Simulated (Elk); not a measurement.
**KCrF3: cost and accuracy of all numerical settings together**

One start of KCrF3 is run at each rung of all numerical settings together.

Program: Elk 11.2.3 (patched build). Level of theory: PBE with U = 3.50 eV on Cr d; all-electron APW+lo, Dirac cores, scalar-relativistic bands. Results are calculated unless marked as measured.

### Step 1. Set-up

Symmetry: P4/mmm, No. 123, tetragonal system. The conventional cell has a = 4.094 Å, b = 4.094 Å, c = 4.601 Å, α = 90.00°, β = 90.00°, γ = 90.00°. Nearest to K lie 12 F at 2.89 to 3.08 Å. Cr has 6 F at 2.05 to 2.30 Å nearest. F has 2 Cr at 2.30 Å and 4 K at 2.89 Å nearest. F has 2 Cr at 2.05 Å and 4 K at 3.08 Å nearest. Farther neighbours and most contacts between anions are not listed.

The cell comes from a database of computed structures and need not be the stable phase.

### Step 2. Rung 1 (rgkmax 5, mesh 2×2×2), start ferro +

Several settings change at once from rung to rung, from a quick look to a careful run; the headings and inputs name them.

Moments are seeded by fields in the spheres (the last three columns under atoms), set against the wanted direction and reduced each loop.

Contents of elk.in:

```
tasks
  0

xctype
  20

rgkmax
  5.0

nempty
  4

swidth
  0.002

reducebf
  0.6

epsengy
  1e-05

maxscl
  100

lmaxi
  2

lmaxapw
  6

lmaxo
  4

gmaxvr
  10.0

spinpol
  .true.

sppath
  './'

avec
  7.73580176103 0.00000000000 0.00000000000
  0.00000000000 7.73580176103 0.00000000000
  0.00000000000 0.00000000000 8.69394392882

atoms
  3
  'K.in'
  1
  0.5000000000 0.5000000000 0.5000000000   0.000000 0.000000 0.000000
  'Cr.in'
  1
  0.0000000000 0.0000000000 0.0000000000   0.000000 0.000000 -0.225000
  'F.in'
  3
  0.0000000000 0.0000000000 0.5000000000   0.000000 0.000000 0.000000
  0.0000000000 0.5000000000 0.0000000000   0.000000 0.000000 0.000000
  0.5000000000 0.0000000000 0.0000000000   0.000000 0.000000 0.000000

ngridk
  2 2 2

dft+u
  1 1
  2 2 0.128623 0.000000
```

The run is started by

```console
$ OMP_NUM_THREADS=4 elk
```

Numbers of over 12 decimals in the logs are rounded to 6 here.

Output:

```text
Warning(init1): few empty states an atom for a second variation :    4.000000000
 they are its basis, with spin, DFT+U, afieldc (12 by default), in Hartree-Fock and RDMFT; 30 and more for pressures
Warning(gndstate): forces or DFT+U at lmaxo under 8 : 4
  [figures from our tests cut]: type lmaxo 8 and lmaxapw 10

--- INFO.OUT ---
┌─────────────────────────┐
│ Elk code version 11.2.3 │
└─────────────────────────┘

All units are atomic (Hartree, Bohr, etc.)

┌─────────────────────────────────────────────────┐
│ Ground-state run starting from atomic densities │
└─────────────────────────────────────────────────┘

Lattice vectors :
   7.735801761       0.000000000       0.000000000
   0.000000000       7.735801761       0.000000000
   0.000000000       0.000000000       8.693943929

Species : 1 (K)
 parameters loaded from : K.in
 name : potassium
 nuclear charge    :   -19.00000000
 electronic charge :    19.00000000
 atomic mass :    71271.84090
 muffin-tin radius :    2.400000000
 number of radial points in muffin-tin :    993
 inner part over the whole radius :   0.9891652203E-02
 number on inner part of muffin-tin    :    697
 approximate nuclear radius :   0.6514746337E-04
 number of mesh points to nuclear radius :    319
 atomic positions (lattice), magnetic fields (Cartesian) :
  1 :   0.00000000  0.00000000  0.00000000    0.00000000  0.00000000  0.00000000

Species : 2 (Cr)
 parameters loaded from : Cr.in
 name : chromium
 nuclear charge    :   -24.00000000
 electronic charge :    24.00000000
 atomic mass :    94783.09202
 muffin-tin radius :    2.082491389
 number of radial points in muffin-tin :    993
 inner part over the whole radius :   0.9966004077E-02
 number on inner part of muffin-tin    :    697
 approximate nuclear radius :   0.6987106690E-04
 number of mesh points to nuclear radius :    331
 atomic positions (lattice), magnetic fields (Cartesian) :
  1 :   0.50000000  0.50000000  0.50000000    0.00000000  0.00000000 -0.22500000

Species : 3 (F)
 parameters loaded from : F.in
 name : fluorine
 nuclear charge    :   -9.000000000
 electronic charge :    9.000000000
 atomic mass :    34631.97045
 muffin-tin radius :    1.735409491
 number of radial points in muffin-tin :    593
 inner part over the whole radius :   0.9889137930E-02
 number on inner part of muffin-tin    :    408
 approximate nuclear radius :   0.5278478738E-04
 number of mesh points to nuclear radius :    176
 atomic positions (lattice), magnetic fields (Cartesian) :
  1 :   0.50000000  0.50000000  0.00000000    0.00000000  0.00000000  0.00000000
  2 :   0.50000000  0.00000000  0.50000000    0.00000000  0.00000000  0.00000000
  3 :   0.00000000  0.50000000  0.50000000    0.00000000  0.00000000  0.00000000

Total number of atoms per unit cell :    5
Total muffin-tin volume :    161.4133746
 ratio of muffin-tin to unit cell volume :   0.3102501631

Spin treatment :
 spin-polarised
 global magnetic field (Cartesian) :    0.000000000       0.000000000       0.000000000
 collinear magnetisation in z-direction

Number of Bravais lattice symmetries :   16
Number of crystal symmetries         :   16
Crystal has inversion symmetry
Real symmetric eigensolver will be used

k-point grid :      2     2     2
k-point offset :    0.000000000       0.000000000       0.000000000
k-point set is reduced with full crystal symmetry group
Total number of k-points :        6

Muffin-tin radius times maximum |G+k| :    5.000000000
 using average radius
Maximum |G+k| for APW functions       :    2.580320244
Maximum (1/2)|G+k|²                   :    3.329026281
Maximum |G| for potential and density :    10.00000000
Constant for pseudocharge density :    6
 order of it for each species :   11  11  11
 order of it for pair densities of each species (exact exchange by exxq0 0: 11) :    6   4   3
Radial integration step length :    1

G-vector grid sizes :     25    25    28
Number of G-vectors :     8803

Maximum angular momentum used for
 APW functions            :    6
 outer part of muffin-tin :    4
 inner part of muffin-tin :    2

Number of empty states         :     20
Total number of valence states :     86
Total number of core states    :     26

Third-order local-orbitals added for an l without core states : T
Total number of local-orbitals :     64

Exchange-correlation functional :     20     0     0
 Perdew-Burke-Ernzerhof, Phys. Rev. Lett. 77, 3865 (1996)
 gradient requirement :    1
 generalised gradient approximation (GGA)

DFT+U calculation
 fully localised limit (FLL)
 see Phys. Rev. B 52, R5467 (1995)
 species : 2 (Cr), l = 2, U =   0.12862300, J =   0.00000000

Smearing type :    3
 Fermi-Dirac
Smearing width :   0.2000000000E-02
Effective electronic temperature (K) :    631.5500496

Mixing type :    3
 Broyden mixing, J. Phys. A: Math. Gen. 17, L317 (1984)

Kohn-Sham potential initialised from atomic data

┌──────────────────────────────┐
│ Self-consistent loop started │
└──────────────────────────────┘

┌─────────────────┐
│ Loop number : 1 │
└─────────────────┘

Energies :
 Fermi                       :     0.136473
 sum of occupied eigenvalues :     -1119.2925020507
 electron kinetic            :      1968.6246379937
 core electron kinetic       :      1758.0578039907
 Coulomb                     :     -3807.7103898959
 Coulomb potential           :     -2942.4215009456
 nuclear-nuclear             :     -315.19299721952
 electron-nuclear            :     -4053.0038223133
 Hartree                     :      560.48642963696
 Madelung                    :     -2336.4996394231
 xc potential                :     -145.34241137258
 xc effective B-field        :    -0.210200
 external B-field            :      0.000000
 exchange                    :     -110.83035056334
 correlation                 :     -2.725775
 DFT+U                       :     0.129962
 electron entropic           :    -0.72963595083102E-03
 total energy                :     -1952.5126457548
 (external B-field energy excluded from total)

Density of states at Fermi energy :    51.84483355
 (states/Hartree/unit cell)

Estimated indirect band gap :   0.5252482026E-02
 from k-point 4 to k-point 5
Estimated direct band gap   :   0.7471632154E-02
 at k-point 4

Charges :
 core                        :    26.00000000
 valence                     :    44.00000000
 interstitial                :    5.182876241
 muffin-tins (core leakage)
  species : 1 (K)
   atom 1                    :    17.53928927     ( -0.1023911373E-06)
  species : 2 (Cr)
   atom 1                    :    21.17600166     ( -0.2143178239E-06)
  species : 3 (F)
   atom 1                    :    8.685420100     ( -0.2831609165E-06)
   atom 2                    :    8.708206366     ( -0.2831573940E-06)
   atom 3                    :    8.708206366     ( -0.2831573940E-06)
 total in muffin-tins        :    64.81712376
 total calculated charge     :    69.99664458
 total charge                :    70.00000000
 error                       :   0.3355420280E-02

Moments :
 interstitial                :   0.6962019159
 muffin-tins
  species : 1 (K)
   atom 1                    :   0.1359432098E-01
  species : 2 (Cr)
   atom 1                    :    2.901146143
  species : 3 (F)
   atom 1                    :   0.3423611572E-01
   atom 2                    :   0.5238864722E-01
   atom 3                    :   0.5238864722E-01
 total in muffin-tins        :    3.053753874
 total moment                :    3.749955790

[... earlier loops left out ...]

┌──────────────────┐
│ Loop number : 31 │
└──────────────────┘

Energies :
 Fermi                       :     0.131222
 sum of occupied eigenvalues :     -1114.9813911614
 electron kinetic            :      1968.9374953021
 core electron kinetic       :      1757.5424601352
 Coulomb                     :     -3808.0923997086
 Coulomb potential           :     -2936.9862392591
 nuclear-nuclear             :     -315.19299721952
 electron-nuclear            :     -4059.2157083437
 Hartree                     :      566.31630585461
 Madelung                    :     -2339.5992800791
 xc potential                :     -146.65751588031
 xc effective B-field        :    -0.275132
 external B-field            :      0.000000
 exchange                    :     -110.82207777877
 correlation                 :     -2.727452
 DFT+U                       :     0.189686
 electron entropic           :    -0.62974387306747E-04
 total energy                :     -1952.5148116992
 (external B-field energy excluded from total)

Density of states at Fermi energy :    3.207099166
 (states/Hartree/unit cell)

Estimated indirect band gap :   0.1466803675E-01
 from k-point 6 to k-point 1
Estimated direct band gap   :   0.5166692872E-01
 at k-point 4

Charges :
 core                        :    26.00000000
 valence                     :    44.00000000
 interstitial                :    5.181298257
 muffin-tins (core leakage)
  species : 1 (K)
   atom 1                    :    17.57900800     ( -0.1018895865E-06)
  species : 2 (Cr)
   atom 1                    :    21.80939100     ( -0.2143423412E-06)
  species : 3 (F)
   atom 1                    :    8.445561012     ( -0.2831297170E-06)
   atom 2                    :    8.492370865     ( -0.2831229917E-06)
   atom 3                    :    8.492370865     ( -0.2831229917E-06)
 total in muffin-tins        :    64.81870174
 total calculated charge     :    69.99675974
 total charge                :    70.00000000
 error                       :   0.3240261025E-02

Moments :
 interstitial                :   0.4925309709
 muffin-tins
  species : 1 (K)
   atom 1                    :   0.6269475563E-03
  species : 2 (Cr)
   atom 1                    :    3.438858228
  species : 3 (F)
   atom 1                    :   0.3395483668E-01
   atom 2                    :   0.1703017888E-01
   atom 3                    :   0.1703017888E-01
 total in muffin-tins        :    3.507500370
 total moment                :    4.000031341

┌──────────────────────────────┐
│ Self-consistent loop stopped │
└──────────────────────────────┘

Warning : forces or DFT+U at lmaxo under 8 : 4

Wrote STATE.OUT
```

Run time: 17 s. Hardware: 4 threads of Arm Neoverse V2, shared host; peak memory 0.16 GiB.

Spin moment in the muffin-tin sphere by atom:

```tsv
atom	spin moment in the muffin-tin sphere (μB)
K1	0.00
Cr2	3.44
F3	0.03
F4	0.02
F5	0.02
```

This step gave:

| Property | Result |
| --- | --- |
| magnetization | 4.000 μB |
| final state | ferromagnetic |

After 31 cycles the largest moment stands at 3.44 μB.

### Step 3. Rung 2 (rgkmax 6, mesh 4×4×4), start ferro +

elk.in, as its differences from that of step 2:

```diff
@@ -7,6 +7,6 @@
 rgkmax
-  5.0
+  6.0
 
 nempty
-  4
+  6
 
@@ -31,6 +31,6 @@
 lmaxo
-  4
+  6
 
 gmaxvr
-  10.0
+  12.0
 
@@ -62,3 +62,3 @@
 ngridk
-  2 2 2
+  4 4 4
```

The run is started by

```console
$ OMP_NUM_THREADS=4 elk
```

Output:

```text
Warning(init1): few empty states an atom for a second variation :    6.000000000
 they are its basis, with spin, DFT+U, afieldc (12 by default), in Hartree-Fock and RDMFT; 30 and more for pressures
Warning(gndstate): forces or DFT+U at lmaxo under 8 : 6
  [figures from our tests cut]: type lmaxo 8 and lmaxapw 10

--- INFO.OUT ---
┌─────────────────────────┐
│ Elk code version 11.2.3 │
└─────────────────────────┘

All units are atomic (Hartree, Bohr, etc.)

┌─────────────────────────────────────────────────┐
│ Ground-state run starting from atomic densities │
└─────────────────────────────────────────────────┘

Lattice vectors :
   7.735801761       0.000000000       0.000000000
   0.000000000       7.735801761       0.000000000
   0.000000000       0.000000000       8.693943929

Species : 1 (K)
 muffin-tin radius :    2.400000000
 atomic positions (lattice), magnetic fields (Cartesian) :
  1 :   0.00000000  0.00000000  0.00000000    0.00000000  0.00000000  0.00000000

Species : 2 (Cr)
 muffin-tin radius :    2.082491389
 atomic positions (lattice), magnetic fields (Cartesian) :
  1 :   0.50000000  0.50000000  0.50000000    0.00000000  0.00000000 -0.22500000

Species : 3 (F)
 muffin-tin radius :    1.735409491
 atomic positions (lattice), magnetic fields (Cartesian) :
  1 :   0.50000000  0.50000000  0.00000000    0.00000000  0.00000000  0.00000000
  2 :   0.50000000  0.00000000  0.50000000    0.00000000  0.00000000  0.00000000
  3 :   0.00000000  0.50000000  0.50000000    0.00000000  0.00000000  0.00000000

Total number of atoms per unit cell :    5
Total muffin-tin volume :    161.4133746
 ratio of muffin-tin to unit cell volume :   0.3102501631

Spin treatment :
 spin-polarised
[...]
Madelung                    :     -2340.3667300636
 xc potential                :     -146.70297762282
 xc effective B-field        :    -0.279699
 external B-field            :      0.000000
 exchange                    :     -110.88450997609
 correlation                 :     -2.726729
 DFT+U                       :     0.198683
 electron entropic           :    -0.45193735034450E-06
 total energy                :     -1952.7678857351
 (external B-field energy excluded from total)

Density of states at Fermi energy :   0.1211778946E-01
 (states/Hartree/unit cell)

Estimated indirect band gap :   0.3158226613E-01
 from k-point 18 to k-point 1
Estimated direct band gap   :   0.6100826695E-01
 at k-point 13

Charges :
 core                        :    26.00000000
 valence                     :    44.00000000
 interstitial                :    4.923414952
 muffin-tins (core leakage)
  species : 1 (K)
   atom 1                    :    17.58368806     ( -0.1018884532E-06)
  species : 2 (Cr)
   atom 1                    :    21.87806486     ( -0.2143400781E-06)
  species : 3 (F)
   atom 1                    :    8.510460673     ( -0.2831271750E-06)
   atom 2                    :    8.552185726     ( -0.2831210311E-06)
   atom 3                    :    8.552185726     ( -0.2831210311E-06)
 total in muffin-tins        :    65.07658505
 total calculated charge     :    69.99996683
 total charge                :    70.00000000
 error                       :   0.3316847867E-04

Moments :
 interstitial                :   0.4275377431
 muffin-tins
  species : 1 (K)
   atom 1                    :   0.6808859467E-03
  species : 2 (Cr)
   atom 1                    :    3.494751473
  species : 3 (F)
   atom 1                    :   0.4231596961E-01
   atom 2                    :   0.1731807188E-01
   atom 3                    :   0.1731807188E-01
 total in muffin-tins        :    3.572384472
 total moment                :    3.999922216

┌──────────────────────────────┐
│ Self-consistent loop stopped │
└──────────────────────────────┘

Warning : forces or DFT+U at lmaxo under 8 : 6

Wrote STATE.OUT
```

Wall time 62 s (4 threads); peak memory 0.31 GiB; 3.7 min of CPU time.

Spin moment in the muffin-tin sphere by atom:

```tsv
atom	spin moment in the muffin-tin sphere (μB)
K1	0.00
Cr2	3.49
F3	0.04
F4	0.02
F5	0.02
```

Numbers from this step:

```yaml
magnetization: 4.000 μB
final_state: ferromagnetic
```

The largest moment moves by +0.06 μB from rung 1, at 4.5 times its CPU time.

### Step 4. Rung 3 (rgkmax 7, mesh 6×6×6), start ferro +

elk.in, as its differences from that of step 3:

```diff
@@ -7,6 +7,6 @@
 rgkmax
-  6.0
+  7.0
 
 nempty
-  6
+  10
 
@@ -28,3 +28,3 @@
 lmaxapw
-  6
+  8
 
@@ -62,3 +62,3 @@
 ngridk
-  4 4 4
+  6 6 6
```

The run is started by

```console
$ OMP_NUM_THREADS=4 elk
```

Output:

```text
Warning(init1): few empty states an atom for a second variation :    10.00000000
 they are its basis, with spin, DFT+U, afieldc (12 by default), in Hartree-Fock and RDMFT; 30 and more for pressures
Warning(gndstate): forces or DFT+U at lmaxo under 8 : 6
  [figures from our tests cut]: type lmaxo 8 and lmaxapw 10

--- INFO.OUT ---
┌─────────────────────────┐
│ Elk code version 11.2.3 │
└─────────────────────────┘

All units are atomic (Hartree, Bohr, etc.)

┌─────────────────────────────────────────────────┐
[...]
Moments :
 interstitial                :   0.3988764003
 muffin-tins
  species : 1 (K)
   atom 1                    :   0.9540172201E-03
  species : 2 (Cr)
   atom 1                    :    3.522508151
  species : 3 (F)
   atom 1                    :   0.4300696762E-01
   atom 2                    :   0.1729684121E-01
   atom 3                    :   0.1729684121E-01
 total in muffin-tins        :    3.601062818
 total moment                :    3.999939219

┌──────────────────────────────┐
│ Self-consistent loop stopped │
└──────────────────────────────┘

Warning : forces or DFT+U at lmaxo under 8 : 6

Wrote STATE.OUT

[key lines of the parts left out:]
total energy                :     -1952.8339699357
```

It took 3.4 min on 4 threads; peak memory 0.28 GiB.

Read from the output:

* magnetization: 4.000 μB
* final state: ferromagnetic
* largest moment: 3.523 μB

The largest moment moves by +0.03 μB from rung 2, at 3.6 times its CPU time.

### Step 5. Rung 4 (rgkmax 8, mesh 6×6×6), start ferro +

elk.in, as its differences from that of step 4:

```diff
@@ -7,6 +7,6 @@
 rgkmax
-  7.0
+  8.0
 
 nempty
-  10
+  16
 
@@ -28,9 +28,9 @@
 lmaxapw
+  10
+
+lmaxo
   8
 
-lmaxo
-  6
-
 gmaxvr
-  12.0
+  16.0
```

The run is started by

```console
$ OMP_NUM_THREADS=4 elk
```

Output:

```text
┌─────────────────────────┐
│ Elk code version 11.2.3 │
└─────────────────────────┘

All units are atomic (Hartree, Bohr, etc.)

┌─────────────────────────────────────────────────┐
│ Ground-state run starting from atomic densities │
└─────────────────────────────────────────────────┘

Lattice vectors :
   7.735801761       0.000000000       0.000000000
   0.000000000       7.735801761       0.000000000
   0.000000000       0.000000000       8.693943929

Species : 1 (K)
 muffin-tin radius :    2.400000000
[...]
error                       :   0.1430060972E-03

Moments :
 interstitial                :   0.3869133867
 muffin-tins
  species : 1 (K)
   atom 1                    :   0.1106916445E-02
  species : 2 (Cr)
   atom 1                    :    3.529732951
  species : 3 (F)
   atom 1                    :   0.4476203522E-01
   atom 2                    :   0.1874798679E-01
   atom 3                    :   0.1874798679E-01
 total in muffin-tins        :    3.613097876
 total moment                :    4.000011263

┌──────────────────────────────┐
│ Self-consistent loop stopped │
└──────────────────────────────┘

Wrote STATE.OUT

[key lines of the parts left out:]
total energy                :     -1952.8500386235
```

Run time: 9.4 min. Hardware: 4 threads; peak memory 0.56 GiB.

Numbers from this step:

| Property | Result |
| --- | --- |
| magnetization | 4.000 μB |
| final state | ferromagnetic |
| largest moment | 3.530 μB |

The largest moment moves by +0.01 μB from rung 3, at 2.7 times its CPU time.

### Step 6. The rungs together

Ladder, by row:

```tsv
rung	rgkmax	mesh	empty states an atom	state from the first start	moment, first (μB)	CPU time (s)
1	5	2x2x2	4	ferromagnetic	3.439	48.61
2	6	4x4x4	6	ferromagnetic	3.495	220.2
3	7	6x6x6	10	ferromagnetic	3.523	797.2
4	8	6x6x6	16	ferromagnetic	3.53	2160
```

### Step 7. Summary of results

```
range of the moment in the table, first start             : 3.44 to 3.53 μB
range of CPU time                                         : 49 s to 36 min
first rung from which all stay within 0.03 μB of the last : 3
```

What this shows: From rung 3 on the result stays within 0.0072 μB of the last rung, inside the margin of 0.03 μB set for it, at 37 % of the last rung's cost. Only the parallel start was run, so no other order was compared. With a GGA and lmaxo under 10 this build's totals carry angular errors that reach some ten meV an atom in oxides, so smaller differences are in doubt.

[Logs and program files are shortened in this print: banners, set-up blocks, solver, clock and traceback lines can be left out without a mark of their own.]

[Logs are printed without paths, hosts, clocks, repeated set-up lines and the standing remarks that a program may print on its own settings, such as how far it seeks lower states.]

[Hosts, paths, dates, database ids (printed as entryN), source tags and the programs' standing remarks are cut or masked in the printed files.]

[Where a cell is said to come from a database of computed structures, the database is the Materials Project.]
